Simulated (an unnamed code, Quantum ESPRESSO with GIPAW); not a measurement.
**Shieldings and field gradients in YOF**

The task is to compute the NMR parameters of YOF site by site.

**The experiment.** The 89Y shift is 125.6 ppm against aqueous Y3+, in “Recent progress in solid-state NMR of spin-½ low-γ nuclei applied to inorganic materials” (Recent progress in solid-state NMR of spin-½ low-γ nuclei applied to inorganic materials, 2023), quoting earlier work.

Method: DFT, PBEsol, plane-wave PAW (pslibrary 1.0.0 recipes), scalar-relativistic, GIPAW; a patched development version of the program, in Quantum ESPRESSO with GIPAW 8.0dev (patched build).

## (1) Starting point

Symmetry: R-3m, No. 166, trigonal system. Conventional cell: a = 3.797 Å, b = 3.797 Å, c = 18.890 Å, α = 90.00°, β = 90.00°, γ = 120.00°. Nearest to Y lie 4 O at 2.26 Å and 4 F at 2.43 to 2.44 Å. F has 4 Y at 2.43 to 2.44 Å nearest. O has 4 Y at 2.26 Å nearest. Farther neighbours and most contacts between anions are not listed.

The cell is an entry of the Crystallography Open Database.

This structure had its atoms relaxed beforehand (DFT, PBEsol, plane-wave PAW (pslibrary 1.0.0 recipes), Quantum ESPRESSO with GIPAW), starting from the database entry, since shieldings follow bond lengths closely.

## (2) The SCF step

The shielding is a linear response of the occupied states, which this run provides. It is converged far beyond what an energy needs, since the response uses the wavefunctions themselves. No empty states are asked for: the response is solved without them. The mesh has a spacing of 0.39 Å⁻¹ at most. The PAW files were made with ld1.x from the pslibrary 1.0.0 recipes, with GIPAW reconstruction switched on (the recipe of F slightly mended, as the packaged one fails to give a sound file).

Input file scf.in:

```
&control
  calculation = 'scf'
  prefix = 'x'
  outdir = './tmp/'
  pseudo_dir = './'
/
&system
  ibrav = 0
  nat = 6
  ntyp = 3
  ecutwfc = 55
  ecutrho = 330
  nbnd = 24
/
&electrons
  conv_thr = 1.0d-10
  mixing_beta = 0.7
  electron_maxstep = 100
/
ATOMIC_SPECIES
  Y 88.906 Y.pbesol-spn-kjpaw_psl.1.0.0-gipaw.UPF
  F 18.998 F.pbesol-n-kjpaw_psl.1.0.0-gipaw.UPF
  O 15.999 O.pbesol-n-kjpaw_psl.1.0.0-gipaw.UPF
CELL_PARAMETERS angstrom
  1.89850000 1.09609949 6.29666667
  -1.89850000 1.09609949 6.29666667
  0.00000000 -2.19219897 6.29666667
ATOMIC_POSITIONS crystal
  Y 0.75891650 0.75891650 0.75891650
  Y 0.24108350 0.24108350 0.24108350
  F 0.62996323 0.62996323 0.62996323
  F 0.37003677 0.37003677 0.37003677
  O 0.87841015 0.87841015 0.87841015
  O 0.12158985 0.12158985 0.12158985
K_POINTS automatic
  5 5 5 0 0 0
```

The run is started by

```bash
> mpirun -np 4 pw.x -nk 4 -in scf.in > scf.out
```

What it wrote:

```text
using ibrav=0 with symmetry is DISCOURAGED, use correct ibrav instead

     bravais-lattice index     =            0
     lattice parameter (alat)  =      12.5995  a.u.
     unit-cell volume          =     530.5412 (a.u.)^3
     number of atoms/cell      =            6
     number of atomic types    =            3
     number of electrons       =        48.00
     number of Kohn-Sham states=           24
     kinetic-energy cutoff     =      55.0000  Ry
     charge density cutoff     =     330.0000  Ry
     scf convergence threshold =      1.0E-10
     mixing beta               =       0.7000
     number of iterations used =            8  plain     mixing
     Exchange-correlation= SLA-PW-PSX-PSC
                           (   1   4  10   8   0   0   0)
[...]
Y                11.00    88.90600     Y ( 1.00)
     F                 7.00    18.99800     F ( 1.00)
     O                 6.00    15.99900     O ( 1.00)

     12 Sym. Ops., with inversion, found
[...]
number of k points=    19
[...]
Dense  grid:    53709 G-vectors     FFT dimensions: (  75,  75,  75)

     Smooth grid:    29175 G-vectors     FFT dimensions: (  60,  60,  60)

     Check: negative core charge=   -0.000004

     Initial potential from superposition of free atoms

     starting charge      47.9925, renormalised to      48.0000
     Starting wfcs are   42 randomized atomic wfcs

     Self-consistent Calculation

     iteration #  1     ecut=    55.00 Ry     beta= 0.70
     Davidson diagonalization with overlap
     ethr =  1.00E-02,  avg # of iterations =  1.0

     total energy              =    -757.38007993 Ry
     estimated scf accuracy    <       1.52757525 Ry

     iteration #  2     ecut=    55.00 Ry     beta= 0.70
     Davidson diagonalization with overlap
     ethr =  3.18E-03,  avg # of iterations =  5.0

     total energy              =    -757.84016429 Ry
     estimated scf accuracy    <       2.17634086 Ry

     iteration #  3     ecut=    55.00 Ry     beta= 0.70
     Davidson diagonalization with overlap
     ethr =  3.18E-03,  avg # of iterations =  5.6

     total energy              =    -758.14194446 Ry
     estimated scf accuracy    <       0.05222369 Ry

[...]
total energy              =    -758.19488891 Ry
[...]
iteration # 21     ecut=    55.00 Ry     beta= 0.70
     Davidson diagonalization with overlap
     ethr =  5.97E-13,  avg # of iterations =  2.0

     total energy              =    -758.19488891 Ry
     estimated scf accuracy    <          1.0E-10 Ry

     iteration # 22     ecut=    55.00 Ry     beta= 0.70
     Davidson diagonalization with overlap
     ethr =  2.12E-13,  avg # of iterations =  2.7

     End of self-consistent calculation
     [one-electron energies left out]

!    total energy              =    -758.19488891 Ry
     total all-electron energy =    -14233.134184 Ry
     estimated scf accuracy    <          7.7E-11 Ry

     The total energy is the sum of the following terms:
     one-electron contribution =     -74.49941537 Ry
     hartree contribution      =      68.29722727 Ry
     xc contribution           =     -69.60678223 Ry
     ewald contribution        =    -248.41129536 Ry
     one-center paw contrib.   =    -433.97462321 Ry

     convergence has been achieved in  22 iterations
[...]
JOB DONE.
```

It converged in 22 cycles to an estimated accuracy of 8e-11 Ry, on 19 irreducible k-points.

## (3) Magnetic response

The job finds the current that a weak uniform field induces (applied as a long wave, q_gipaw) and the field that this current makes at each nucleus. On atoms with p or d valence electrons much of the paramagnetic part arises close to the nucleus, where the PAW partial waves rebuild the true states. pawproj makes the reconstruction use the PAW data sets' own projectors.

Input file nmr.in:

```
&inputgipaw
  job = 'nmr'
  prefix = 'x'
  tmp_dir = './tmp/'
  restart_mode = 'from_scratch'
  verbosity = 'low'
  q_gipaw = 0.01
  spline_ps = .true.
  conv_threshold = 1.0d-11
  use_nmr_macroscopic_shape = .false.
  pawproj(1) = .true.
  pawproj(2) = .true.
  pawproj(3) = .true.
/
```

The run is started by

```bash
> mpirun -np 4 gipaw.x -in nmr.in > nmr.out
```

What it wrote:

```text
[banner, memory and clock lines left out]
[a note of our patched build left out]

     Parallelizing q-star over 1 images

     IMPORTANT: XC functional enforced from input :
     Exchange-correlation= PBESOL
                           (   1   4  10   8   0   0   0)
     Any further DFT definition will be discarded
     Please, verify this is what you really want

     Check: negative core charge=   -0.000004
[...]
projs nearly linearly dependent: l=0  n1,n2= 1, 2  s=  0.99281050
[...]
WARNING: some symmetry operations do not permute x, y and z, so the susceptibility and the shape term are
     wrong: all shieldings move alike (in wurtzite BN nosym gave 13 and 6 ppm more at 3 and 6 points an axis).
     Run pw.x with nosym, and raise the mesh until the susceptibility stays

     alpha_pv=     78.9544 eV

     spline_ps is .false., expect some extrapolation errors

     q-space interpolation up to    66.00 Rydberg

     GIPAW job: nmr
     NMR macroscopic correction: no
[...]
Computing the magnetic susceptibility     isolve=0    ethr=  0.1000E-10
     Starting from scratch
     k-point #    1 of    19      pool #  1
[...]
End of magnetic susceptibility calculation

     f-sum rule (1st term):
           -47.8086         -0.0000          0.0000
            -0.0000        -47.8086          0.0000
             0.0000          0.0000        -47.8129

     f-sum rule (2nd term):
            -1.1394          0.0000         -0.0000
             0.0000         -1.1394          0.0000
             0.0000          0.0000         -1.1352

     f-sum rule (should be   -48.9414):
           -48.9481         -0.0000          0.0000
            -0.0000        -48.9481          0.0000
             0.0000          0.0000        -48.9480

[... susceptibilities left out ...]
     Contributions to the NMR chemical shifts: -------------------------------

     Macroscopic shape contribution in ppm:                    0.00
             0.0000          0.0000          0.0000
             0.0000          0.0000          0.0000
             0.0000          0.0000          0.0000

     Core contribution in ppm:

     Atom  1  Y   pos: ( -0.000000  0.000000  2.150165)  core sigma:        3553.05
     Atom  2  Y   pos: ( -0.000000  0.000000  0.683039)  core sigma:        3553.05
     Atom  3  F   pos: (  0.000000  0.000000  1.784814)  core sigma:         305.83
     Atom  4  F   pos: (  0.000000  0.000000  1.048389)  core sigma:         305.83
     Atom  5  O   pos: ( -0.000000  0.000000  2.488715)  core sigma:         270.50
     Atom  6  O   pos: (  0.000000  0.000000  0.344489)  core sigma:         270.50

     Bare contribution in ppm:

     Atom  1  Y   pos: ( -0.000000  0.000000  2.150165)  bare sigma:          63.29
[...]
Atom  2  Y   pos: ( -0.000000  0.000000  0.683039)  bare sigma:          63.29
[...]
Atom  3  F   pos: (  0.000000  0.000000  1.784814)  bare sigma:          73.12
[...]
Atom  4  F   pos: (  0.000000  0.000000  1.048389)  bare sigma:          73.12
[...]
Atom  5  O   pos: ( -0.000000  0.000000  2.488715)  bare sigma:         -66.12
[...]
Atom  6  O   pos: (  0.000000  0.000000  0.344489)  bare sigma:         -66.12
[...]
Diamagnetic contribution in ppm:

     Atom  1  Y   pos: ( -0.000000  0.000000  2.150165)  dia sigma:         -28.22
[...]
Atom  2  Y   pos: ( -0.000000  0.000000  0.683039)  dia sigma:         -28.22
[...]
Atom  3  F   pos: (  0.000000  0.000000  1.784814)  dia sigma:          43.19
[...]
Atom  4  F   pos: (  0.000000  0.000000  1.048389)  dia sigma:          43.19
[...]
Atom  5  O   pos: ( -0.000000  0.000000  2.488715)  dia sigma:          17.57
[...]
Atom  6  O   pos: (  0.000000  0.000000  0.344489)  dia sigma:          17.57
[...]
Paramagnetic contribution in ppm:

     Atom  1  Y   pos: ( -0.000000  0.000000  2.150165)  para sigma:       -2024.15
[...]
Atom  2  Y   pos: ( -0.000000  0.000000  0.683039)  para sigma:       -2024.15
[...]
Atom  3  F   pos: (  0.000000  0.000000  1.784814)  para sigma:          88.49
[...]
Atom  4  F   pos: (  0.000000  0.000000  1.048389)  para sigma:          88.49
[...]
Atom  5  O   pos: ( -0.000000  0.000000  2.488715)  para sigma:        -213.24
[...]
Atom  6  O   pos: (  0.000000  0.000000  0.344489)  para sigma:        -213.24
[...]
Paramagnetic US occ-occ contribution in ppm:

     Atom  1  Y   pos: ( -0.000000  0.000000  2.150165)  para_oo sigma:          -7.86
[...]
Atom  2  Y   pos: ( -0.000000  0.000000  0.683039)  para_oo sigma:          -7.86
[...]
Atom  3  F   pos: (  0.000000  0.000000  1.784814)  para_oo sigma:           0.02
[...]
Atom  4  F   pos: (  0.000000  0.000000  1.048389)  para_oo sigma:           0.02
[...]
Atom  5  O   pos: ( -0.000000  0.000000  2.488715)  para_oo sigma:           0.50
[...]
Atom  6  O   pos: (  0.000000  0.000000  0.344489)  para_oo sigma:           0.50
[...]
Paramagnetic US L_R Q_R contribution in ppm:

     Atom  1  Y   pos: ( -0.000000  0.000000  2.150165)  para_lq sigma:         927.25
[...]
Atom  2  Y   pos: ( -0.000000  0.000000  0.683039)  para_lq sigma:         927.25
[...]
Atom  3  F   pos: (  0.000000  0.000000  1.784814)  para_lq sigma:        -308.67
[...]
Atom  4  F   pos: (  0.000000  0.000000  1.048389)  para_lq sigma:        -308.67
[...]
Atom  5  O   pos: ( -0.000000  0.000000  2.488715)  para_lq sigma:        -215.28
[...]
Atom  6  O   pos: (  0.000000  0.000000  0.344489)  para_lq sigma:        -215.28
[...]
Total NMR chemical shifts in ppm: ---------------------------------------
     (adopting the Simpson convention for anisotropy and asymmetry)-----------

     Atom  1  Y   pos: ( -0.000000  0.000000  2.150165)  Total sigma:        2483.36
          2553.7852          0.0000         -0.0000
             0.0000       2553.7852          0.0000
            -0.0000          0.0000       2342.5015

     Y       1    anisotropy:   -211.28    eta:    0.0000
[...]
Atom  2  Y   pos: ( -0.000000  0.000000  0.683039)  Total sigma:        2483.36
[... its tensor is left out ...]
     Atom  3  F   pos: (  0.000000  0.000000  1.784814)  Total sigma:         201.98
           175.1004         -0.0000         -0.0000
            -0.0000        175.1004          0.0000
            -0.0000          0.0000        255.7344

     F       3    anisotropy:     80.63    eta:    0.0000
[...]
Atom  4  F   pos: (  0.000000  0.000000  1.048389)  Total sigma:         201.98
[... its tensor is left out ...]
     Atom  5  O   pos: ( -0.000000  0.000000  2.488715)  Total sigma:        -206.07
          -174.1544          0.0000         -0.0000
            -0.0000       -174.1544          0.0000
            -0.0000          0.0000       -269.9105

     O       5    anisotropy:    -95.76    eta:    0.0000
[...]
Atom  6  O   pos: (  0.000000  0.000000  0.344489)  Total sigma:        -206.07
[... its tensor is left out ...]
```

The f-sum rule is met to 0.0067 of 48.9 (0.01 %). Converged shieldings require that this miss be small, but a small miss does not prove them. gipaw.x warns that with these symmetry operations the susceptibility and the shape term are unreliable; the other terms are not touched.

From the symmetric part of each tensor, with principal values σ11 ≤ σ22 ≤ σ33: σ_iso is their mean, the span is σ33 − σ11 and the skew 3(σ_iso − σ22)/span. (gipaw.x prints an anisotropy in another convention.)

| site | atom no. | atoms in cell | σ_iso (ppm) | span (ppm) | skew |
| --- | --- | --- | --- | --- | --- |
| Y | 1 | 2 | 2483.4 | 211.3 | -1.00 |
| F | 3 | 2 | 202.0 | 80.6 | 1.00 |
| O | 5 | 2 | -206.1 | 95.8 | -1.00 |

The macroscopic shape term is switched off. For a spherical sample the valence susceptibility of this run would add about 8 ppm to every site, a rough estimate, since the susceptibility converges slowly and lacks part of the PAW terms, above all in hexagonal and trigonal cells. Differences within the crystal don't depend on it, but shieldings of different compounds can't be compared to better than a few ppm without it.

An axis of order three or more runs through Y, F and O, so two principal values coincide and the skew is ±1. In this run the largest span among the lighter atoms is that of O (site symmetry 3m), with principal values -269.9, -174.2 and -174.2 ppm.

## (4) Quadrupolar couplings

17O has a quadrupole moment, which couples to the field gradient and broadens the lines. The gradient is a property of the ground-state density and needs no response; it is taken from a second code that counts the whole PAW charge. C_Q = eQV_zz/h, with Q = -0.02558 barn for 17O.

This step: DFT, PBEsol, plane-wave PAW, default files (PAW set soft_2), scalar-relativistic, field gradients (unnamed code), on the same atoms.

Input file input.yaml:

```yaml
crystal:
  lattice:
    - [1.8985, 1.0960994861, 6.2966666667]
    - [-1.8985, 1.0960994861, 6.2966666667]
    - [0.0, -2.1921989721, 6.2966666667]
  atoms:
    - { symbol: "Y", position: [0.7589164983, 0.7589164983, 0.7589164983] }
    - { symbol: "Y", position: [0.2410835017, 0.2410835017, 0.2410835017] }
    - { symbol: F, position: [0.6299632274, 0.6299632274, 0.6299632274] }
    - { symbol: F, position: [0.3700367726, 0.3700367726, 0.3700367726] }
    - { symbol: O, position: [0.8784101543, 0.8784101543, 0.8784101543] }
    - { symbol: O, position: [0.1215898457, 0.1215898457, 0.1215898457] }
kpoints:
  mp_grid: { grid: [5, 5, 5] }
scf:
  occupations: { method: fixed }
hamiltonian:
  xc: pbesol
  pseudopotentials: { kind: paw, frozen_core: stored }
output:
  forces: false
  stress: false
  efg: { quadrupole_moments_barn: { O: -0.02558 } }
```

The run is started by

```bash
> dft run input.yaml --threads 4 --pin off --max-ram 8192MiB --backend cpu --events-out ev --progress --plain --runs-dir out
```

What it wrote:

```text
[... set-up, SCF cycles and energies left out ...]
--- PAW observables at the nuclei: V_zz in 10²¹ V/m², potentials from the cell's mean, atoms counted from 1 ---
  atom   1  Y  V_zz =    +1.375995   η = 0.0000   by run symmetry: allowed
  atom   2  Y  V_zz =    +1.375995   η = 0.0000   by run symmetry: allowed
  atom   3  F  V_zz =    +1.135686   η = 0.0000   by run symmetry: allowed
  atom   4  F  V_zz =    +1.135686   η = 0.0000   by run symmetry: allowed
  atom   5  O  V_zz =    -0.654017   η = 0.0000   by run symmetry: allowed   C_q = +0.4045 MHz
  atom   6  O  V_zz =    -0.654017   η = 0.0000   by run symmetry: allowed   C_q = +0.4045 MHz
[the lines on potentials at the nuclei are left out]
```

The job ended after 1.3 s (4 threads; peak memory 0.37 GiB).

Among nuclei of half-integer spin the second-order effect is largest for 17O on O (spin 5/2, C_Q 0.40 MHz): at 9.4 T it moves the centre of gravity of the MAS line by -0.33 ppm from δ_iso, and by a quarter of that at twice the field, by δ_Q = −(3/40)(C_Q/ν0)²(1 + η²/3)[I(I+1) − 3/4]/[I²(2I−1)²] × 10⁶ ppm with ν0 = 54.3 MHz.

## (5) Sites, surroundings and shifts

A shielding is counted from the bare nucleus and a shift from a reference compound, with the opposite sign. A fitted line does better than one reference, as its slope takes up part of the functional's error.

Reference lines, from the same functional and files: 19F: δ = (90.6 − σ) / 1.258, zero at CFCl3, fitted to 14 measured values, from BaF2, BaLiF3, CdF2, InF3, K3YF6, KF, LiF, MgF2 and NaF and others, with a scatter of 7.1 ppm r.m.s. (CaF2, LaF3 and ScF3 fall off this line, as semilocal functionals put their cations' empty d or f shells too low, and are left out), on σ without the shape term. Kinds of site that fitted badly were split off after the misses were seen, so the scatter is that of the points kept.

Covalently bonded atoms count as neighbours within 1.18 times the sum of their radii. Otherwise a cation's neighbours lie within 1.2 times its shortest bond (1.3 for large cations, each anion's radius taken off where they differ), and an anion's are the cations that count it.

| site | atom no. | atoms in cell | surroundings | bonds (Å) | δ_iso (ppm) | C_Q (MHz) | η_Q |
| --- | --- | --- | --- | --- | --- | --- | --- |
| Y | 1 | 2 | YF4O4 | 2.26 to 2.44 | - | - | - |
| F | 3 | 2 | bound to Y4 | 2.43 to 2.44 | -88.6 | - | - |
| O | 5 | 2 | bound to Y4 | 2.260 | - | 0.40 | 0.00 |

Simulated spectrum: 19F MAS at 25 kHz, 16.4 T (657.3 MHz), lines broadened by 2 ppm; rigid lattice, with dipolar and J couplings left out. Lines over 1.5 % of the strongest (ppm: area): -50.6: 0.10, -88.6: 1.00, -126.6: 0.07, -164.7: 0.02. Spinning sidebands lie 38.0 ppm apart.

Simulated spectrum: 17O static powder, 16.4 T (94.7 MHz), central transition to second order, lines broadened by 1.9 ppm; the axis counts ppm from the isotropic position of O, as −Δσ; rigid lattice, with dipolar and J couplings and satellite transitions left out.

offset (ppm), intensity and a bar:
```
     75.3       0.00 
     71.6       0.00 
     67.9       0.00 
     64.3       0.03 #
     60.9       0.09 ###
     57.2       0.10 ###
     53.5       0.10 ###
     50.1       0.10 ###
     46.5       0.11 ###
     42.8       0.11 ###
     39.4       0.11 ###
     35.7       0.11 ###
     32.0       0.12 ####
     28.4       0.12 ####
     25.0       0.12 ####
     21.3       0.13 ####
     17.6       0.13 ####
     14.2       0.14 ####
     10.5       0.14 ####
      6.9       0.15 #####
      3.5       0.16 #####
     -0.2       0.17 #####
     -3.9       0.18 #####
     -7.6       0.19 ######
    -10.9       0.21 ######
    -14.6       0.23 #######
    -18.3       0.26 ########
    -21.7       0.30 #########
    -25.4       0.38 ###########
    -29.0       0.60 ##################
    -31.0       1.00 ##############################
    -32.4       0.43 #############
    -36.1       0.01 
    -39.8       0.00 
    -43.2       0.00
```

Most prominent maxima (ppm: height): -31.0: 1.00.

[end of part 1 of 2]

[Banner, clock, file and message-heading lines were taken out of the pw.x and gipaw.x logs.]

[Logs are printed without paths, hosts, clocks, repeated set-up lines and the standing remarks that a program may print on its own settings, such as how far it seeks lower states.]

[Hosts, paths, dates, database ids (printed as entryN), source tags and the programs' standing remarks are cut or masked in the printed files.]

[Where no reference line passes its bar on scatter, no shift is given, so a measured shift of this compound may stand uncompared.]
